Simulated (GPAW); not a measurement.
# Calculated records

**How the form of the self-energy moves the gap of SnS**

The cell holds 4 atoms: 2 Sn and 2 S. Its edges and angles: a = 3.987 Å, b = 4.334 Å, c = 13.900 Å, α = 90.0°, β = 90.0°, γ = 90.0°. It derives from SnS. Vacuum lies along c.

```yaml
method: DFT, PBE, plane waves, PAW (and 3 further levels or steps)
program: GPAW 26.7.0
settings_of_one_run: cutoff 450 eV, GPAW PAW setups 1.2.1 data release, 6×4×1 k-mesh, nbands 263
cost: 4 runs, 14 min in all on 8 MPI ranks of Arm Neoverse V1, shared host (the runs of this entry)
notes:  Limits: no spin-orbit coupling. Bands and cutoff are finite, so the gap is not at the basis limit. The miss can reach some tenths of an eV and take either sign; the mesh is an error of its own.
one_shot_hse06: 2.310 eV
g0w0_extrapolated_in_the_cutoff: 2.664 eV
one_shot_hartree_fock: 6.965 eV
known_limits: not at the basis limit; no spin-orbit coupling
```

G0W0, extrapolated in the cutoff: +0.354 eV against one-shot HSE06, at other bands or cutoff, so not like for like. One-shot Hartree-Fock: +4.655 eV against one-shot HSE06.

[Paths, hosts, dates, memory and timing lines, banners, echoed tables and standing remarks are left out of the program output.]

[Logs are printed without paths, hosts, clocks, repeated set-up lines and the standing remarks that a program may print on its own settings, such as how far it seeks lower states.]

[Runs of the session that timed out or met a known fault of the program may be left out.]

[Hosts, paths, dates, database ids (printed as entryN), source tags and the programs' standing remarks are cut or masked in the printed files.]
